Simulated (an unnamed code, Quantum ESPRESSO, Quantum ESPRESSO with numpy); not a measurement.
**LiCl: band edges in two programs**

How far can the band-edge numbers of LiCl be trusted? Compute them twice, with different programs.

Program: Quantum ESPRESSO 7.5 and the unnamed code. Level of theory: DFT LDA, scalar-relativistic, plane waves, PseudoDojo stringent norm-conserving pseudopotentials, in the first sound run; inputs show where later runs differ. Results are calculated unless marked as measured.

This is a report of a sequence of runs, with most program output left out.

**1. Set-up**

It takes space group P6_3mc (No. 186, hexagonal). The conventional cell has a = 3.800 Å, b = 3.800 Å, c = 6.038 Å, α = 90.00°, β = 90.00°, γ = 120.00°. Nearest to Li lie 4 Cl at 2.31 Å. Nearest to Cl lie 4 Li at 2.31 Å. Farther neighbours and most contacts between anions are not listed.

**2. Ground state, Quantum ESPRESSO**

The self-consistent density of the unstrained cell, on which its band runs build.

File scf.in:

```
 &control
    calculation='scf',
    prefix='x',
    outdir='./tmp',
    pseudo_dir='./pseudo',
    tprnfor=.true.,
    tstress=.true.,
 /
 &system
    ibrav=0,
    nat=4,
    ntyp=2,
    ecutwfc=96.0,
    occupations='fixed',
    nbnd=12,
 /
 &electrons
    conv_thr=1.0d-12,
    mixing_beta=0.7,
    electron_maxstep=100,
 /
ATOMIC_SPECIES
 Li      6.9400  Li.upf
 Cl     35.4500  Cl.upf
CELL_PARAMETERS angstrom
     3.799858881    0.000000000    0.000000000
    -1.899929441    3.290774322    0.000000000
     0.000000000    0.000000000    6.038274838
ATOMIC_POSITIONS crystal
 Li     0.666666667   0.333333333   0.878940362
 Li     0.333333333   0.666666667   0.378940362
 Cl     0.666666667   0.333333333   0.496060638
 Cl     0.333333333   0.666666667   0.996060638
K_POINTS automatic
 6 6 4 0 0 0
```

Run with:

```console
OMP_NUM_THREADS=1 mpirun -n 4 pw.x -nk 4 -in scf.in > scf.out
```

This step gave:

```
free energy                  : -1292.5556 eV
energy per atom              : -323.1389 eV
volume per atom              : 18.88 Å³
pressure                     : -0.01667 GPa
gap on the ground-state mesh : 5.857 eV
```

At this level the gap is 5.86 eV on the k-mesh of the self-consistent run, which can miss the band edges.

**3. Bands over the whole zone, Quantum ESPRESSO**

A mesh of 18×18×10 points at fixed density shows where the extrema lie and feeds the interpolation.

nscf.in, as its differences from scf.in of step 2:

```diff
@@ -1,3 +1,4 @@
  &control
-    calculation='scf',
+  verbosity = 'high'
+    calculation='nscf',
     prefix='x',
@@ -5,6 +6,5 @@
     pseudo_dir='./pseudo',
-    tprnfor=.true.,
-    tstress=.true.,
  /
  &system
+  nbnd = 20
     ibrav=0,
@@ -14,5 +14,6 @@
     occupations='fixed',
-    nbnd=12,
  /
  &electrons
+  diago_full_acc = .true.
+  diago_thr_init = 1.0d-9
     conv_thr=1.0d-12,
@@ -34,2 +35,2 @@
 K_POINTS automatic
- 6 6 4 0 0 0
+ 18 18 10 0 0 0
```

Run with:

```console
OMP_NUM_THREADS=1 mpirun -n 4 pw.x -nk 4 -in nscf.in > nscf.out
```

This step gave:

* gap on the band mesh: 5.857 eV

**4. Effective masses, Quantum ESPRESSO**

Central differences along 13 directions give the curvature at each extremum. Two step lengths are used, which the caption names.

bands.in, as its differences from nscf.in of step 3:

```diff
@@ -2,3 +2,3 @@
   verbosity = 'high'
-    calculation='nscf',
+    calculation='bands',
     prefix='x',
@@ -34,3 +34,12 @@
  Cl     0.333333333   0.666666667   0.996060638
-K_POINTS automatic
- 18 18 10 0 0 0
+K_POINTS crystal
+ 106
+   0.000000000  0.000000000  0.000000000 1
+   0.004838131 -0.002419065  0.000000000 1
+   0.000000000  0.004189944  0.000000000 1
+   0.000000000  0.000000000  0.007688170 1
+   0.003421075  0.001252200  0.000000000 1
+   0.003421075 -0.004673275  0.000000000 1
+   0.003421075 -0.001710537  0.005436357 1
+   0.003421075 -0.001710537 -0.005436357 1
+      [... 98 more points cut here ...]
```

Run with:

```console
OMP_NUM_THREADS=1 mpirun -n 4 pw.x -nk 4 -in bands.in > bands.out
```

Numbers from this step:

```yaml
gap: 5.857 eV
least_direct_gap_at_the_extrema: 5.857 eV
```

Principal masses from central differences at 0.008 and 0.03 1/Å; none where several bands meet, where no mass tensor could be fitted or where the gap at the point is too small for a parabola; 0.04 and 0.08 1/Å away from Γ, extrapolated to zero step, since the plane-wave count jumps with k. Band extrema:

```
      band  point  k1  k2  k3  valleys in the zone  degeneracy  E - E_VBM (eV)  direct gap there (eV)  m1 (m_e)  m2 (m_e)  m3 (m_e)  DOS mass of one valley (m_e)  conductivity mass (m_e)  non-parabolicity (1/eV)
conduction      Γ   0   0   0                    1           1           5.857                  5.857     0.505     0.511     0.511                         0.509                    0.509                        -
   valence      Γ   0   0   0                    1           1               0                  5.857     0.504       3.7       3.7                           1.9                     1.19                        -
```

Cartesian directions of the cell. Directional masses, by row:

```
      band  point  branch from the edge  offset from the edge (eV)  m along 100 (m_e)  m along 010 (m_e)  m along 001 (m_e)  m along 110 (m_e)  m along 101 (m_e)  m along 011 (m_e)  m along 111 (m_e)
conduction      Γ                     1                          0               0.51              0.511              0.505              0.511              0.508              0.508              0.509
   valence      Γ                     1                          0               3.64               3.64              0.501               3.64               0.89               0.89               1.19
```

The refined gap is 5.857 eV, within a few meV of the value on the ground-state mesh.

**5. Transport from the interpolated bands, Quantum ESPRESSO**

The bands are interpolated by star functions and summed on a fine mesh. With rigid bands and one relaxation time τ, the Seebeck coefficient is free of τ and the conductivities scale with it.

This step: DFT LDA, scalar-relativistic, plane waves, PseudoDojo stringent norm-conserving pseudopotentials (Quantum ESPRESSO with numpy post-processing).

This step gave:

| Item | Value |
| --- | --- |
| hole density-of-states mass at 300 K | 2.19 m_e, all valleys |
| electron density-of-states mass at 300 K | 0.514 m_e, all valleys; rough where light |
| gap used | 5.857 eV |

Mean of the diagonal. Seebeck coefficient against n-type doping:

```
n-type doping (cm^-3)  300 K (μV/K)  600 K (μV/K)  900 K (μV/K)
               1.0e17          -604          -697          -752
               1.0e18          -407          -499          -554
               3.0e18          -314          -405          -460
               1.0e19          -216          -304          -357
               3.0e19          -137          -215          -266
               1.0e20         -71.5          -130          -173
               3.0e20         -36.9         -71.7          -102
               1.0e21         -16.1         -32.8         -50.8
```

Mean of the diagonal. The Seebeck coefficient by p-type doping:

```
p-type doping (cm^-3)  300 K (μV/K)  600 K (μV/K)  900 K (μV/K)
               1.0e17           808           955          1037
               1.0e18           609           757           839
               3.0e18           515           662           744
               1.0e19           412           559           641
               3.0e19           321           465           546
               1.0e20           227           365           444
               3.0e20           159           280           353
               1.0e21           114           198           259
```

Settings: bands on 18×18×10 points, 1432 star functions (5 a point), sums on 108×108×60; no shift of the gap.

**6. Deformation potentials, Quantum ESPRESSO**

Levels of different cells share no zero. Differences between bands need none; single edges are taken against the potential at the nuclei and a deep semicore band.

Numbers from this step:

```
modulus for uniform scaling (Voigt)     : 30.2 GPa
conduction volume potential             : -2.024 eV, from the deepest semicore band
valence volume potential                : 1.605 eV, from the deepest semicore band
longitudinal constants                  : 41.4, 41.4, 39.4 GPa, along x, y and z of the run's Cartesian frame, ions relaxed
effective acoustic potentials           : 2.1, 2.54 eV, electrons and holes, as the scattering model takes them: the volume part, with a shear part where a uniaxial potential or b and d were obtained; below cubic symmetry the r.m.s. over the strain directions that were run, each counted once
bulk modulus                            : 30.2 GPa
volume deformation potential of the gap : -3.629 eV, dE_gap/dlnV
pressure coefficient of the gap         : 116.9 meV/GPa
```

Central differences at +-0.01; hydro per unit volume strain; mean over a degenerate set; potential at the nuclei: smooth potential under a Gaussian of 0.2 Å, mean over atoms; neither reference gives absolute potentials. Deformation, by row:

```
strain        band  point  kx (Å⁻¹)  ky (Å⁻¹)  kz (Å⁻¹)  dE/d(strain), from the electrostatic potential at the nuclei (eV)  the same from the deepest semicore band (eV)  lowest branch less the mean (eV)  highest branch less the mean (eV)
 hydro  conduction      Γ         0         0         0                                                             -3.063                                        -2.024                                 -                                  -
 hydro     valence      Γ         0         0         0                                                              0.565                                         1.605                                 -                                  -
    xx  conduction      Γ         0         0         0                                                             -2.992                                        -1.896                                 -                                  -
    xx     valence      Γ         0         0         0                                                              2.067                                         3.163                                 -                                  -
    zz  conduction      Γ         0         0         0                                                             -3.207                                        -2.286                                 -                                  -
    zz     valence      Γ         0         0         0                                                             -2.614                                        -1.694                                 -                                  -
```

One per cent more volume, by uniform scaling, moves the gap of 5.86 eV by -36 meV.

**7. Zone-centre phonons and dielectric response, Quantum ESPRESSO**

Polar scattering is set by the two dielectric constants and the longitudinal optical modes, which linear response at the zone centre gives.

This step: DFT LDA, scalar-relativistic, plane waves, PseudoDojo stringent norm-conserving pseudopotentials (Quantum ESPRESSO 7.5).

File ph.in:

```
phonons
 &inputph
    prefix='x',
    outdir='./tmp',
    fildyn='g.dyn',
    tr2_ph=1.0d-16,
    epsil=.true.,
 /
0.000000000 0.000000000 0.000000000
```

scf.in is that of step 2.

Run with:

```console
OMP_NUM_THREADS=1 mpirun -n 4 ph.x -nk 4 -in ph.in > ph.out
```

ε∞:

```
2.62 0.00 0.00
0.00 2.62 0.00
0.00 0.00 2.66
```

Born charge (rows field, columns displacement), before the sum rule (e), principal values of the symmetric part by kind of site:

```
atom  atoms with these values    low  middle   high   mean
 Li1                        2   0.99    0.99   1.01   0.99
 Cl3                        2  -1.01   -0.99  -0.99  -1.00
```

In full for Li1:

```
0.99 0.00 0.00
0.00 0.99 0.00
0.00 0.00 1.01
```

Normalised displacements of the dynamical-matrix file; no sum rule. The modes at Γ (shares of kinetic energy by element, %):

```
mode  frequency (cm⁻¹)  symmetry  Li %  Cl %
   1               6.4   A_1 I+R    16    84
   2              10.1   E_1 I+R    16    84
   3              10.1   E_1 I+R    16    84
   4              71.3     E_2 R    15    85
   5              71.3     E_2 R    15    85
   6             191.2       B_1     2    98
   7             339.9   A_1 I+R    84    16
   8             360.2     E_2 R    85    15
   9             360.2     E_2 R    85    15
  10             363.6   E_1 I+R    84    16
  11             363.6   E_1 I+R    84    16
  12             391.8       B_1    98     2
```

Displacements in mode 4 (71.3 cm⁻¹), the largest set to 1:
```
Li1 -0.59  0.97  0.00
Li2  0.59 -0.97  0.00
Cl3  0.61 -1.00  0.00
Cl4 -0.61  1.00  0.00
```

Displacements in mode 12 (391.8 cm⁻¹), the largest set to 1:
```
Li1  0.00  0.00  1.00
Li2  0.00  0.00 -1.00
Cl3  0.00  0.00 -0.06
Cl4  0.00  0.00  0.06
```

The three lowest modes stand at up to 10 cm⁻¹ in size, where pure translations would give zero.

**8. Modes, infrared intensities and the static constant, Quantum ESPRESSO**

The dynamical matrix is diagonalised with the sum rule, and the modes' dipoles give the ionic part of the static constant.

File dynmat.in:

```
 &input
    fildyn='g.dyn',
    asr='simple',
    fileig='dynmat.eig',
    lperm=.true.,
 /
```

Run with:

```console
dynmat.x -in dynmat.in > dynmat.out
```

Unit eigenvectors of the mass-weighted matrix after the sum rule; no LO-TO term. The modes at Γ (shares of kinetic energy by element, %):

```
mode  frequency (cm⁻¹)  symmetry  Li %  Cl %
   1               0.0   A_1 I+R    16    84
   2               0.0   E_1 I+R    16    84
   3               0.0   E_1 I+R    16    84
   4              70.6     E_2 R    16    84
   5              70.6     E_2 R    16    84
   6             191.1       B_1     2    98
   7             339.7   A_1 I+R    84    16
   8             359.6     E_2 R    84    16
   9             359.6     E_2 R    84    16
  10             363.0   E_1 I+R    84    16
  11             363.0   E_1 I+R    84    16
  12             391.6       B_1    98     2
```

Each mode apart, no LO-TO term. Infrared lines, with heights relative to the strongest:

```
position (cm⁻¹)  lines merged    label  IR intensity, relative
             71             2    E_2 R                     0.0
            191             1      B_1                     0.0
            340             1  A_1 I+R                      52
            360             2    E_2 R                     0.0
            363             2  E_1 I+R                     100
            392             1      B_1                     0.0
```

ε₀ (ions relaxed, fixed cell):

```
4.28 0.00 0.00
0.00 4.28 0.00
0.00 0.00 4.65
```

The highest mode in this list at Γ, 391.6 cm⁻¹, is mostly motion of Li (98 % of the kinetic energy). The strongest infrared line lies at 363 cm⁻¹ (E_1 I+R), followed by 340 (A_1 I+R).

**9. Bands over the whole zone, the unnamed code**

This step: DFT LDA, scalar-relativistic, plane waves, PAW (unnamed code).

File input.yaml:

```yaml
crystal:
  lattice:
    - [3.7998588811, 3.0e-10, 0.0]
    - [-1.8999294408, 3.2907743217, 0.0]
    - [0.0, 0.0, 6.038274838]
  atoms:
    - { symbol: Li, position: [0.6666666667, 0.3333333333, 0.878940362] }
    - { symbol: Li, position: [0.3333333333, 0.6666666667, 0.378940362] }
    - { symbol: Cl, position: [0.6666666667, 0.3333333333, 0.496060638] }
    - { symbol: Cl, position: [0.3333333333, 0.6666666667, 0.996060638] }
kpoints:
  mp_grid: { grid: [6, 6, 4] }
  band_path:
    path:
      - [[0.0, 0.0, 0.0], [0.5, 0.0, 0.0], [0.33333333, 0.33333333, 0.0], [0.0, 0.0, 0.0], [0.0, 0.0, 0.5], [0.5, 0.0, 0.5], [0.33333333, 0.33333333, 0.5], [0.0, 0.0, 0.5]]
      - [[0.5, 0.0, 0.5], [0.5, 0.0, 0.0]]
      - [[0.33333333, 0.33333333, 0.5], [0.33333333, 0.33333333, 0.0]]
    npoints: 8
hamiltonian:
  xc: lda
scf:
  occupations: { method: gaussian, width: 0.01 }
  n_extra_bands: 10
output:
  eigenvalues: true
  boltztrap: { nscf_kmesh: [18, 18, 10] }
checkpoint:
  read: start.run
  write: ck
  compress: false
  write_wavefunctions: false
  write_every: 100000
```

Run with:

```console
dft run input.yaml --threads 4 --pin off --max-ram 9216MiB --backend cpu --events-out ev --progress --plain --runs-dir out
```

The job ended after 12 s (4 threads; peak memory 0.4 GiB).

This step gave:

```yaml
free_energy: -2498.8173 eV
energy_per_atom: -624.7043 eV
gap_on_the_ground_state_mesh: 5.855 eV
direct_gap_on_the_ground_state_mesh: 5.855 eV
```

Electronic bands along the path, in eV, zero at the Fermi level of the run; v1 is the highest filled band, c1 the lowest empty one:

```
    point     v4     v3     v2     v1    c1    c2    c3    c4
        Γ  -3.46  -3.05  -3.05  -2.93  2.93  5.15  6.67  6.67
  halfway  -3.93  -3.81  -3.20  -3.17  4.04  5.75  6.13  7.20
        M  -4.34  -4.09  -3.67  -3.37  4.59  4.69  6.08  7.07
  halfway  -4.41  -4.10  -3.79  -3.64  4.55  5.40  6.22  7.45
        K  -4.41  -4.14  -3.92  -3.92  4.33  6.32  7.02  7.02
  halfway  -4.24  -3.71  -3.41  -3.25  4.43  5.64  6.51  6.62
        Γ  -3.46  -3.05  -3.05  -2.93  2.93  5.15  6.67  6.67
  halfway  -3.40  -3.39  -3.11  -3.11  3.38  4.95  6.68  6.68
        A  -3.26  -3.26  -3.26  -3.26  4.29  4.29  6.91  6.91
  halfway  -3.66  -3.66  -3.52  -3.52  4.46  4.46  6.64  6.64
        L  -3.76  -3.76  -3.65  -3.65  4.09  4.09  6.73  6.73
  halfway  -4.20  -4.20  -3.48  -3.48  4.61  4.61  6.59  6.59
        H  -4.70  -4.70  -3.43  -3.43  5.50  5.50  5.70  5.70
  halfway  -3.83  -3.83  -3.52  -3.52  4.63  4.63  6.51  6.51
        A  -3.26  -3.26  -3.26  -3.26  4.29  4.29  6.91  6.91
jump to L  -3.76  -3.76  -3.65  -3.65  4.09  4.09  6.73  6.73
  halfway  -4.07  -4.00  -3.55  -3.49  4.11  4.54  6.87  6.90
        M  -4.34  -4.09  -3.67  -3.37  4.59  4.69  6.08  7.07
jump to H  -4.70  -4.70  -3.43  -3.43  5.50  5.50  5.70  5.70
  halfway  -4.62  -4.32  -3.64  -3.64  4.78  6.07  6.07  6.24
        K  -4.41  -4.14  -3.92  -3.92  4.33  6.32  7.02  7.02
```

The path shows a direct gap of 5.86 eV (valence top at Γ, conduction bottom at Γ).

**10. Effective masses, the unnamed code**

input.yaml, the sections that differ from step 9:

```yaml
kpoints:
  mp_grid: { grid: [6, 6, 4] }
output:
  eigenvalues: true
  eigenstates:
    kpoints:
      - [0.0, 0.0, 0.0]
      - [0.004838131, -0.002419065, 0.0]
      - [0.0, 0.004189944, 0.0]
      - [0.0, 0.0, 0.00768817]
      - [0.003421075, 0.0012522, 0.0]
      - [0.003421075, -0.004673275, 0.0]
      - [0.003421075, -0.001710537, 0.005436357]
      - [0.003421075, -0.001710537, -0.005436357]
      [... 98 more points cut here ...]
# crystal, hamiltonian, scf, checkpoint: as in step 9
```

Elapsed: 5.9 s, on 4 threads; peak memory 0.34 GiB.

This step gave:

* gap: 5.855 eV
* least direct gap at the extrema: 5.855 eV

Principal masses from central differences at 0.008 and 0.03 1/Å; none where several bands meet, where no mass tensor could be fitted or where the gap at the point is too small for a parabola. Band extrema:

```
      band  point  k1  k2  k3  valleys in the zone  degeneracy  E - E_VBM (eV)  direct gap there (eV)  m1 (m_e)  m2 (m_e)  m3 (m_e)  DOS mass of one valley (m_e)  conductivity mass (m_e)  non-parabolicity (1/eV)
conduction      Γ   0   0   0                    1           1           5.855                  5.855     0.505     0.511     0.511                         0.509                    0.509                        -
   valence      Γ   0   0   0                    1           1               0                  5.855     0.503       3.7       3.7                           1.9                     1.19                        -
```

Cartesian directions of the cell. Directional masses, by row:

```
      band  point  branch from the edge  offset from the edge (eV)  m along 100 (m_e)  m along 010 (m_e)  m along 001 (m_e)  m along 110 (m_e)  m along 101 (m_e)  m along 011 (m_e)  m along 111 (m_e)
conduction      Γ                     1                          0              0.511              0.511              0.505              0.511              0.508              0.508              0.509
   valence      Γ                     1                          0               3.64               3.64                0.5               3.64              0.889              0.889               1.19
```

The refined gap is 5.855 eV, within a few meV of the value on the ground-state mesh.

[end of part 1 of 2]

[Launcher and loader lines and one remark on files are left out of these logs.]

[Logs are printed without paths, hosts, clocks, repeated set-up lines and the standing remarks that a program may print on its own settings, such as how far it seeks lower states.]

[Hosts, paths, dates, database ids (printed as entryN), source tags and the programs' standing remarks are cut or masked in the printed files.]
